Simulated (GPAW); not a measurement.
LiTaO3 (R3c), Li K edge of atom 9, with 3 O at 2.04 Å and 3 O at 2.31 Å (strongly distorted octahedral, site symmetry 3). Method: GPAW, LDA, full core hole (charged cell), 10-atom cell with 5.2 Å between holes, 5×5×5 k points, dipole transitions, Gaussian full width 0.9 eV up to 4 eV, rising linearly to 3.5 eV at 25 eV, without spin-orbit coupling.

```
Ta O Li
1.0
     2.57700    1.48783    4.59433
    -2.57700    1.48783    4.59433
     0.00000   -2.97566    4.59433
Ta O Li
2 6 2
Direct
  0.49910 0.49910 0.49910
  0.99910 0.99910 0.99910
  0.13630 0.77357 0.38073
  0.77357 0.38073 0.13630
  0.38073 0.13630 0.77357
  0.88073 0.27357 0.63630
  0.63630 0.88073 0.27357
  0.27357 0.63630 0.88073
  0.21920 0.21920 0.21920
  0.71920 0.71920 0.71920
```

Energy from the lowest empty level; a common scale on which the isotropic spectrum has a mean of 1 over the first 20 eV.

```
E (eV)  curve 1  curve 2
  -2.0     0.00     0.00
  -1.5     0.00     0.00
  -1.0     0.00     0.00
  -0.5     0.01     0.01
   0.0     0.07     0.05
   0.5     0.16     0.16
   1.0     0.22     0.19
   1.5     0.33     0.15
   2.0     0.35     0.15
   2.5     0.20     0.29
   3.0     0.24     1.20
   3.5     0.62     2.98
   4.0     1.28     4.16
   4.5     2.67     6.20
   5.0     3.95     5.09
   5.5     4.22     1.98
   6.0     3.70     0.78
   6.5     3.05     0.71
   7.0     2.26     0.78
   7.5     1.43     0.65
   8.0     0.88     0.59
   8.5     0.76     0.64
   9.0     0.75     0.58
   9.5     0.61     0.41
  10.0     0.52     0.38
  10.5     0.62     0.52
  11.0     0.79     0.70
  11.5     0.87     0.82
  12.0     0.85     0.89
  12.5     0.80     0.91
  13.0     0.76     0.86
  13.5     0.74     0.75
  14.0     0.75     0.62
  14.5     0.76     0.52
  15.0     0.74     0.48
  15.5     0.68     0.48
  16.0     0.59     0.51
  16.5     0.50     0.54
  17.0     0.42     0.53
  17.5     0.36     0.50
  18.0     0.33     0.46
  18.5     0.32     0.42
  19.0     0.33     0.39
  19.5     0.35     0.37
  20.0     0.38     0.36
  20.5     0.40     0.35
  21.0     0.41     0.36
  21.5     0.42     0.36
  22.0     0.41     0.38
  22.5     0.40     0.39
  23.0     0.38     0.41
  23.5     0.36     0.42
  24.0     0.35     0.43
  24.5     0.33     0.44
  25.0     0.31     0.45
  25.5     0.30     0.47
  26.0     0.29     0.49
  26.5     0.29     0.52
  27.0     0.29     0.54
  27.5     0.29     0.56
  28.0     0.30     0.57
  28.5     0.32     0.56
  29.0     0.33     0.54
  29.5     0.35     0.52
  30.0     0.37     0.50
  30.5     0.38     0.49
  31.0     0.40     0.48
  31.5     0.41     0.48
  32.0     0.42     0.47
```

Question: The curves are for the electric vector along different Cartesian axes of the cell as given, averaged over the symmetry-equivalent atoms. Which is which?

Curve 1: along x (⊥ c) (the other in-plane axis gives the same curve within 3 %), main maxima 1.8 eV (0.36), 5.4 eV (4.26), 11.6 eV (0.87) and 21.5 eV (0.42). Curve 2: along z (c), main maxima 4.6 eV (6.39) and 12.4 eV (0.91). A K edge sees empty p states on the absorber. Each direction probes the empty orbitals that point along it. The holes are only 5.2 Å apart, so the shape is probably not converged with cell size; no larger cell was run here. The mesh is coarse (0.30 Å⁻¹ between points), so small maxima may be mesh ripples.

Measured cost of the runs behind these results (GPAW, LDA, LiTaO3, 10 atoms, cutoff 500 eV), all on 4 MPI ranks of Intel Xeon Platinum 8488C (Sapphire Rapids), shared host:

| run | k-mesh | spectrum's k-mesh | empty bands | core hole | wall time |
| --- | --- | --- | --- | --- | --- |
| SCF | 6×6×6 | – | – | – | 88 s |
| core-level spectrum | 4×4×4 | 5×5×5 | 76 | FCH | 80 s |

[Banner, clock and machine lines of the logs are left out without a mark of their own.]

[Logs are printed without paths, hosts, clocks, repeated set-up lines and the standing remarks that a program may print on its own settings, such as how far it seeks lower states.]

[Hosts, paths, dates, database ids (printed as entryN), source tags and the programs' standing remarks are cut or masked in the printed files.]

[Lists of maxima count a maximum above −3 eV only where it reaches 4 % of the highest in the window and stands out from its surroundings by 2 % of it (1.5 % where it reaches 55 %); shoulders and weaker maxima are passed over, and of the rest the first, up to two pre-edge ones and the few strongest are named.]
